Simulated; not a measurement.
## V_S in MgS (F-43m), charge 0

One charge state (0) of a vacancy in MgS (F-43m), run in a cell of 54 host atoms with 1 S taken out.

Method: plane-wave PAW DFT, r2SCAN and PBEsol; relaxation and single points of a defect supercell.

## Step 1: Starting point

The cell holds 53 atoms: 27 Mg and 26 S. Cell: a = 12.014 Å, b = 12.014 Å, c = 12.014 Å, α = 60.0°, β = 60.0°, γ = 60.0°. It derives from MgS (space group F-43m). Nearest the centre at fractional (0.417, 0.417, 0.417): Mg28 at 2.45 Å, Mg32 at 2.45 Å, Mg44 at 2.45 Å, Mg27 at 2.45 Å, S24 at 4.00 Å, S16 at 4.00 Å, S10 at 4.00 Å, S12 at 4.00 Å.

Known beforehand: the electronic dielectric constant, 4.14, and the static one, 6.73, computed on the host (DFPT, PBEsol, on the r2SCAN cell), and a cell off the functional's own equilibrium shifts the ionic part.

The cell's shortest repeat is 12.0 Å.

## Step 2: Geometry, r2SCAN

Random displacements of about 0.05 Å break the site symmetry at the start, so that the relaxation can reach a distorted minimum if there is one. Forces are taken at one point at (¼, ¼, ¼).

q0.relax/input.yaml reads:

```yaml
crystal:
  lattice:
    - [0.0, 8.49516063, 8.49516063]
    - [8.49516063, 0.0, 8.49516063]
    - [8.49516063, 8.49516063, 0.0]
  atoms:
    - { symbol: Mg, position: [0.0, 0.0, 0.0] }
    - { symbol: S, position: [0.08333333, 0.08333333, 0.08333333] }
    - { symbol: Mg, position: [0.0, 0.0, 0.33333333] }
    - { symbol: S, position: [0.08333333, 0.08333333, 0.41666667] }
    - { symbol: Mg, position: [0.0, 0.0, 0.66666667] }
    - { symbol: S, position: [0.08333333, 0.08333333, 0.75] }
    - { symbol: Mg, position: [0.0, 0.33333333, 0.0] }
    - { symbol: S, position: [0.08333333, 0.41666667, 0.08333333] }
    - { symbol: Mg, position: [0.0, 0.33333333, 0.33333333] }
    - { symbol: S, position: [0.08333333, 0.41666667, 0.41666667] }
    - { symbol: Mg, position: [0.0, 0.33333333, 0.66666667] }
    - { symbol: S, position: [0.08333333, 0.41666667, 0.75] }
    - { symbol: Mg, position: [0.0, 0.66666667, 0.0] }
    - { symbol: S, position: [0.08333333, 0.75, 0.08333333] }
    - { symbol: Mg, position: [0.0, 0.66666667, 0.33333333] }
    - { symbol: S, position: [0.08333333, 0.75, 0.41666667] }
    - { symbol: Mg, position: [0.0, 0.66666667, 0.66666667] }
    - { symbol: S, position: [0.08333333, 0.75, 0.75] }
    - { symbol: Mg, position: [0.33333333, 0.0, 0.0] }
    - { symbol: S, position: [0.41666667, 0.08333333, 0.08333333] }
    - { symbol: Mg, position: [0.33333333, 0.0, 0.33333333] }
    - { symbol: S, position: [0.41666667, 0.08333333, 0.41666667] }
    - { symbol: Mg, position: [0.33333333, 0.0, 0.66666667] }
    - { symbol: S, position: [0.41666667, 0.08333333, 0.75] }
    - { symbol: Mg, position: [0.33333333, 0.33333333, 0.0] }
    - { symbol: S, position: [0.41666667, 0.41666667, 0.08333333] }
    - { symbol: Mg, position: [0.33333333, 0.33333333, 0.33333333] }
    - { symbol: Mg, position: [0.33333333, 0.33333333, 0.66666667] }
    - { symbol: S, position: [0.41666667, 0.41666667, 0.75] }
    - { symbol: Mg, position: [0.33333333, 0.66666667, 0.0] }
    - { symbol: S, position: [0.41666667, 0.75, 0.08333333] }
    - { symbol: Mg, position: [0.33333333, 0.66666667, 0.33333333] }
    - { symbol: S, position: [0.41666667, 0.75, 0.41666667] }
    - { symbol: Mg, position: [0.33333333, 0.66666667, 0.66666667] }
    - { symbol: S, position: [0.41666667, 0.75, 0.75] }
    - { symbol: Mg, position: [0.66666667, 0.0, 0.0] }
    - { symbol: S, position: [0.75, 0.08333333, 0.08333333] }
    - { symbol: Mg, position: [0.66666667, 0.0, 0.33333333] }
    - { symbol: S, position: [0.75, 0.08333333, 0.41666667] }
    - { symbol: Mg, position: [0.66666667, 0.0, 0.66666667] }
    - { symbol: S, position: [0.75, 0.08333333, 0.75] }
    - { symbol: Mg, position: [0.66666667, 0.33333333, 0.0] }
    - { symbol: S, position: [0.75, 0.41666667, 0.08333333] }
    - { symbol: Mg, position: [0.66666667, 0.33333333, 0.33333333] }
    - { symbol: S, position: [0.75, 0.41666667, 0.41666667] }
    - { symbol: Mg, position: [0.66666667, 0.33333333, 0.66666667] }
    - { symbol: S, position: [0.75, 0.41666667, 0.75] }
    - { symbol: Mg, position: [0.66666667, 0.66666667, 0.0] }
    - { symbol: S, position: [0.75, 0.75, 0.08333333] }
    - { symbol: Mg, position: [0.66666667, 0.66666667, 0.33333333] }
    - { symbol: S, position: [0.75, 0.75, 0.41666667] }
    - { symbol: Mg, position: [0.66666667, 0.66666667, 0.66666667] }
    - { symbol: S, position: [0.75, 0.75, 0.75] }
  host:
    repeats: [3, 3, 3]
    atoms:
      - { symbol: Mg, position: [0.0, 0.0, 0.0] }
      - { symbol: S, position: [0.25, 0.25, 0.25] }
basis:
  ecutwfc: 500
  xc_grid: 2
hamiltonian:
  xc: r2scan
  pseudopotentials: { kind: paw, paw: { folder: soft_1 } }
kpoints:
  mp_grid: { grid: [1, 1, 1], shift: [0.25, 0.25, 0.25] }
scf:
  occupations: { method: fixed }
  max_iter: 80
output:
  forces: true
  charged_corrections:
    epsilon: 4.14
    static_epsilon: 6.73
    defect_position: [0.416667, 0.416667, 0.416667]
relax:
  f_tol: 0.02
  max_steps: 80
  random_displacement: { amplitude: 0.05, seed: 4060 }
checkpoint:
  write: "../q0.relax.run"
  compress: false
  write_wavefunctions: true
  write_every: 100000
```

On the command line:

```console
$ dft run input.yaml --threads 4 --pin off --max-ram 15073MiB --backend cpu --events-out ev --progress --plain --runs-dir out
```

Numbers of over 12 decimals in the logs are rounded to 6 here.

The log of the run:

```text
[... repeated set-up lines and file paths are left out, and long positions are rounded to six places ...]
Engine: dft, x86_64-unknown-linux-gnu
Pseudopotentials: kind: paw
Pseudopotential: Mg, paw, valence charge 10, recommended cutoff 500 eV (meta_gga), soft_1/Mg.paw
Pseudopotential: S, paw, valence charge 6, recommended cutoff 500 eV (meta_gga), soft_1/S.paw
Functional definition: r2SCAN
  parameter k0 = 0.174
  parameter k1 = 0.065
  parameter a1 = 4.9479
  exchange = r2scan_x(k0 = k0, k1 = k1, a1 = a1)
  correlation = r2scan_c
Crystal: 53 atoms, lattice volume = 1226.153 Å³
Basis set: ecut = 500 eV, 30923 PW (Γ), exchange–correlation on 180×180×180 points (8 copies of the dense FFT grid, shifted against one another)
Bands: 266, of which v1, the nominal top of the filled ones, is band 213 counted from 1 (212 counted from 0)
Symmetry: 1 space group operations
k-points: 1
Non-local potential: Mg, projectors of the file, l = 0: 3, l = 1: 2, l = 2: 1
Non-local potential: S, projectors of the file, l = 0: 2, l = 1: 2, l = 2: 1
PAW form: soft (Blöchl's): semilocal exchange-correlation on the pseudo side does not see the compensation charge
PAW frozen core: Mg, regenerated for the run's functional (the file was generated under x = pbe(κ = 0.804, μ = 0.219515), c = pbe(β = 0.066725))
PAW frozen core: S, regenerated for the run's functional (the file was generated under x = pbe(κ = 0.804, μ = 0.219515), c = pbe(β = 0.066725))
PAW one-centre angular grid: Mg, 302 points (default); XC on 224 Gauss nodes
PAW one-centre angular grid: S, 302 points (default); XC on 160 Gauss nodes
Initial density: superposition of atomic densities (chi_scale 0.1, normalization cell, long waves kept (reshape's long-wave potential 0.18 eV rms))
Initial wavefunctions: pseudopotential atomic-orbital guess
Functional: x = r2scan, c = r2scan; τ floored in thin density (d = 2e-4 eV/Å³)
SCF iter   1: F=—  HF=-75644.048137 eV  |F-HF|=—  |Δ(HF+E_count)|=         —  Δρ=3.97e-2  dr2=1.71e1  dr2_τ=3.93e-1  ethr=3.10e-3  ⟨swp⟩=6.0  Hψ=768  notcnv=0  defer=49
preconditioner: auto → Resta (q_TF=auto, 2.288 Å⁻¹)  ε∞=3.1  [insulator: Δε(μ)=2.339 eV  Ē_g=10.583 eV  n_scr=258 (ndim 8)  ℏωp=15.4 eV  f_vac=0.000  ε∞_Penn≈3.1]
SCF iter   2: F=—  HF=-75644.683414 eV  |F-HF|=—  |Δ(HF+E_count)|=   6.35e-1  Δρ=2.04e-2  dr2=5.08e0  dr2_τ=9.59e-2  ethr=3.10e-3  ⟨swp⟩=3.0  Hψ=504  notcnv=0  defer=49
SCF iter   3: F=—  HF=-75646.487695 eV  |F-HF|=—  |Δ(HF+E_count)|=    1.80e0  Δρ=3.82e-3  dr2=2.35e-1  dr2_τ=4.41e-3  ethr=1.19e-3  ⟨swp⟩=3.0  Hψ=307  notcnv=0  defer=51
SCF iter   4: F=—  HF=-75646.584832 eV  |F-HF|=—  |Δ(HF+E_count)|=   9.71e-2  Δρ=8.39e-4  dr2=8.34e-3  dr2_τ=1.41e-4  ethr=5.53e-5  ⟨swp⟩=3.0  Hψ=327  notcnv=0  defer=51
SCF iter   5: F=—  HF=-75646.589987 eV  |F-HF|=—  |Δ(HF+E_count)|=   5.15e-3  Δρ=1.11e-4  dr2=2.52e-4  dr2_τ=1.17e-5  ethr=1.96e-6  ⟨swp⟩=2.0  Hψ=347  notcnv=0  defer=51
SCF iter   6: F=—  HF=-75646.590075 eV  |F-HF|=—  |Δ(HF+E_count)|=   8.84e-5  Δρ=3.27e-5  dr2=1.74e-5  dr2_τ=6.40e-7  ethr=5.93e-8  ⟨swp⟩=2.0  Hψ=325  notcnv=0  defer=51
SCF iter   7: F=-75646.590083 eV  HF=-75646.590083 eV  |F-HF|=1.21e-7  |Δ(HF+E_count)|=   7.70e-6  Δρ=6.26e-6  dr2=7.64e-7  dr2_τ=7.52e-8  ethr=2.35e-9  ⟨swp⟩=5.0  Hψ=775  notcnv=0
SCF 1 converged in 7 iterations: F = -75646.590083 eV  dr2 = 7.64e-7
  greatest PAW one-centre occupation: 1.000 electrons in one spin orbital (limit 2), on the Mg atom at site 37 (counted from 0), in its partial waves of l = 0
relax step   1: F+E_penalty+E_count = -75646.59008297 eV  Δ(F+E_penalty+E_count) = +0.000e0 eV  max|allowed force component| = 6.400e-1 eV/Å  Δτ_max = 0.0000 Å  (7 SCF iters, dr2 threshold 1.00e-5 eV, accepted)
[... the SCF cycles and remarks between the steps are left out from here to the last step ...]
relax step   2: F+E_penalty+E_count = -75647.18831949 eV  Δ(F+E_penalty+E_count) = -5.982e-1 eV  max|allowed force component| = 2.829e-1 eV/Å  Δτ_max = 0.1949 Å  (6 SCF iters, dr2 threshold 2.56e-5 eV, accepted)
relax step   3: F+E_penalty+E_count = -75647.28718908 eV  Δ(F+E_penalty+E_count) = -9.887e-2 eV  max|allowed force component| = 1.153e-2 eV/Å  Δτ_max = 0.0406 Å  (5 SCF iters, dr2 threshold 5.00e-6 eV, accepted)
iter 1 solved again at ethr=4.06e-10 eV; its pass at ethr=3.10e-3 eV (dr2=1.73e-6 eV) is discarded
SCF iter   1: F=—  HF=-75647.287188 eV  |F-HF|=—  |Δ(HF+E_count)|=         —  Δρ=1.06e-5  dr2=1.73e-6  dr2_τ=1.50e-7  ethr=4.06e-10  ⟨swp⟩=1.0  Hψ=647  notcnv=0  defer=49
SCF iter   2: F=—  HF=-75647.287189 eV  |F-HF|=—  |Δ(HF+E_count)|=   6.32e-7  Δρ=6.24e-6  dr2=6.51e-7  dr2_τ=1.06e-8  ethr=4.06e-10  ⟨swp⟩=2.0  Hψ=247  notcnv=0  defer=49
SCF iter   3: F=-75647.287189 eV  HF=-75647.287189 eV  |F-HF|=1.60e-8  |Δ(HF+E_count)|=   5.03e-7  Δρ=1.33e-6  dr2=3.52e-8  dr2_τ=1.87e-9  ethr=2.35e-11  ⟨swp⟩=3.0  Hψ=884  notcnv=0
SCF 4 converged in 3 iterations: F = -75647.287189 eV  dr2 = 3.52e-8
relax step   4: F+E_penalty+E_count = -75647.28718949 eV  Δ(F+E_penalty+E_count) = -4.164e-7 eV  max|allowed force component| = 1.130e-2 eV/Å  Δτ_max = 0.0000 Å  (3 SCF iters, accepted)
NSCF: frozen V_eff on 1 k-points
the band table was solved once a step of the walk had ended and its energy, with any forces and stress, was formed, with the checks that follow a solve (1311 applications of the Hamiltonian). They found nothing against the state; [...]
iter 1 solved again at ethr=8.27e-12 eV; its pass at ethr=3.10e-3 eV (dr2=3.52e-8 eV) is discarded
SCF iter   1: F=—  HF=-75647.287189 eV  |F-HF|=—  |Δ(HF+E_count)|=         —  Δρ=1.33e-6  dr2=3.52e-8  dr2_τ=1.87e-9  ethr=8.27e-12  ⟨swp⟩=1.0  Hψ=738  notcnv=0
SCF iter   2: F=-75647.287189 eV  HF=-75647.287189 eV  |F-HF|=7.97e-9  |Δ(HF+E_count)|=   1.27e-8  Δρ=8.53e-7  dr2=1.53e-8  dr2_τ=1.12e-10  ethr=8.27e-12  ⟨swp⟩=3.0  Hψ=566  notcnv=0
SCF 5 converged in 2 iterations: F = -75647.287189 eV  dr2 = 1.53e-8
NSCF: frozen V_eff on 1 k-points
the band table was solved once a step of the walk had ended and its energy, with any forces and stress, was formed, with the checks that follow a solve (878 applications of the Hamiltonian). They found nothing against the state; [...]
SCF converged after 2 iterations
Free energy (F): -75647.287189 eV
Harris-Foulkes:  -75647.287189 eV  (|F-HF|=7.97e-9)
Internal energy: -75647.287189 eV  (E = F + TS)
E sigma→0 (E₀):  -75647.287189 eV
Fermi energy:    4.157224 eV
--- Per-component energies (eV) ---
  E_band       = -10524.682952
  E_kinetic    = 4658.825408
  E_local      = -53619.938440  (includes V_loc(G=0)·N_el)
  E_nonlocal   = 6157.033406
  E_hartree    = 18644.867405
  E_xc         = -2882.654794
  E_vxc        = -3319.719594  (∫ρ·V_xc dr)
  E_paw        = -24278.016830  (= ΣΔE_a)
  E_vpaw       = -1864.102059  (= ΣTr[D̂ρ^β])
  E_aug_tail   = -0.000548  (compensation charges beyond the density's cutoff)
  E_vtau       = 173.484617  (kinetic-family band-sum trace: ∫τ·v_τ [+ j·A + Jᵃ·Aᵃ] dr)
  E_ewald      = -24323.841244
  E_core_change = -3.561552  (= ΣΔE_core)
  E_smearing   = -0.000000  (= −TS)
  E_closure    = 0.000000  (closes the sum)
  Σ components = -75647.287189   (vs F -75647.287189, Δ=0.00e0)
--- Forces (eV/Å), atoms counted from 1 ---
  atom   1  Mg    -0.00363642    -0.00412949    -0.00291699
  atom   2  S     -0.00192820    -0.00310813    -0.00421249
  [... 7 atoms left out ...]
  atom  10  S      0.00185790    -0.00177191    -0.00224914
  [... 1 atom left out ...]
  atom  12  S      0.00718713    -0.00315373    -0.00459863
  [... 3 atoms left out ...]
  atom  16  S      0.00809754     0.00250604    -0.00545868
  [... 7 atoms left out ...]
  atom  24  S      0.00336874     0.00806546    -0.00197874
  [... 2 atoms left out ...]
  atom  27  Mg    -0.00138833     0.00479047     0.00515813
  atom  28  Mg    -0.01067232    -0.01143672     0.00795705
  atom  29  S      0.00598176     0.00444344    -0.00027868
  [... 1 atom left out ...]
  atom  31  S      0.00077761     0.00653611    -0.00188480
  atom  32  Mg    -0.00817998     0.00210085    -0.00854406
  [... 11 atoms left out ...]
  atom  44  Mg     0.00892609    -0.00207559    -0.00241277
  [... 9 atoms left out ...]
  max |Σ_I F_I| component: 4.30e-2 eV/Å
--- Band table (eV) ---
  k-point 0: bands = ["-74.2211", "-74.1709", "-74.1703", "-74.1700", [... 258 left out ...] "10.7823", "10.9367", "10.9382", "10.9713"]
--- Relaxed structure (4 steps of the walk, 4 accepted, 0 SCFs on fresh bases) ---
  F+E_penalty+E_count = -75647.28718949 eV   max|allowed force component| = 1.130e-2 eV/Å
  atoms:
    - { symbol: Mg, position: [-0.000945, -0.000213, 0.001096] }
    - { symbol: S, position: [0.082707, 0.083044, 0.084300] }
    [... 7 atoms left out ...]
    - { symbol: S, position: [0.086269, 0.415705, 0.417273] }
    [... 1 atom left out ...]
    - { symbol: S, position: [0.086307, 0.416039, 0.748306] }
    [... 3 atoms left out ...]
    - { symbol: S, position: [0.086488, 0.746938, 0.417031] }
    [... 7 atoms left out ...]
    - { symbol: S, position: [0.415569, 0.086327, 0.748323] }
    [... 2 atoms left out ...]
    - { symbol: Mg, position: [0.338477, 0.338920, 0.340467] }
    - { symbol: Mg, position: [0.338617, 0.338653, 0.650497] }
    - { symbol: S, position: [0.415451, 0.415998, 0.748610] }
    [... 1 atom left out ...]
    - { symbol: S, position: [0.415721, 0.747010, 0.087525] }
    - { symbol: Mg, position: [0.338901, 0.648744, 0.340043] }
    [... 11 atoms left out ...]
    - { symbol: Mg, position: [0.648132, 0.338987, 0.340120] }
    [... 9 atoms left out ...]
```

The job ended after 1.7 min (4 threads of Intel Xeon Platinum 8259CL at 2.50GHz (Skylake/Cascade Lake), shared host; peak memory 2.9 GiB).

Step by step:

| step | energy less that of the first step (eV) | largest force component (eV/Å) |
| --- | --- | --- |
| 1 | 0.0000 | 0.6400 |
| 2 | -0.5982 | 0.2829 |
| 3 | -0.6971 | 0.0115 |
| 4 | -0.6971 | 0.0113 |

The atoms that moved most (Å, from the sites as typed, ahead of the random displacement, the mean shift of all atoms taken out):

| atom | dx | dy | dz | length |
| --- | --- | --- | --- | --- |
| Mg44 | 0.099 | -0.102 | -0.102 | 0.175 |
| Mg27 | 0.102 | 0.102 | 0.099 | 0.175 |
| Mg32 | -0.102 | 0.102 | -0.097 | 0.174 |
| Mg28 | -0.099 | -0.095 | 0.098 | 0.168 |
| S16 | -0.029 | 0.028 | 0.008 | 0.041 |
| S26 | 0.027 | 0.027 | -0.010 | 0.040 |
| S12 | -0.026 | 0.009 | 0.027 | 0.039 |
| S45 | -0.008 | -0.029 | -0.024 | 0.039 |

The largest force component ends at 0.0113 eV/Å, within the tolerance of 0.02 eV/Å. The energy fell by 0.70 eV, counted from the randomly displaced start.

The atoms nearest to the centre after the run:

| atom | distance (Å) |
| --- | --- |
| Mg44 | 2.271 |
| Mg32 | 2.277 |
| Mg27 | 2.277 |
| Mg28 | 2.294 |
| S43 | 3.959 |
| S26 | 3.960 |
| S31 | 3.962 |
| S45 | 3.963 |
| S39 | 3.967 |
| S16 | 3.967 |
| S22 | 3.968 |
| S33 | 3.968 |
| S10 | 3.972 |
| S24 | 3.977 |
| S12 | 3.977 |
| S29 | 3.977 |

(Part 1 of 2 ends here.)

[Logs are printed without paths, hosts, clocks, repeated set-up lines and the standing remarks that a program may print on its own settings, such as how far it seeks lower states.]

[Hosts, paths, dates, database ids (printed as entryN), source tags and the programs' standing remarks are cut or masked in the printed files.]

[A defect's name tells the site on which it was built; relaxed atoms can leave that site.]

[For some hosts the program warned that the k-mesh of the response run may be too coarse for force constants and the static dielectric constant; such warnings are not shown here.]
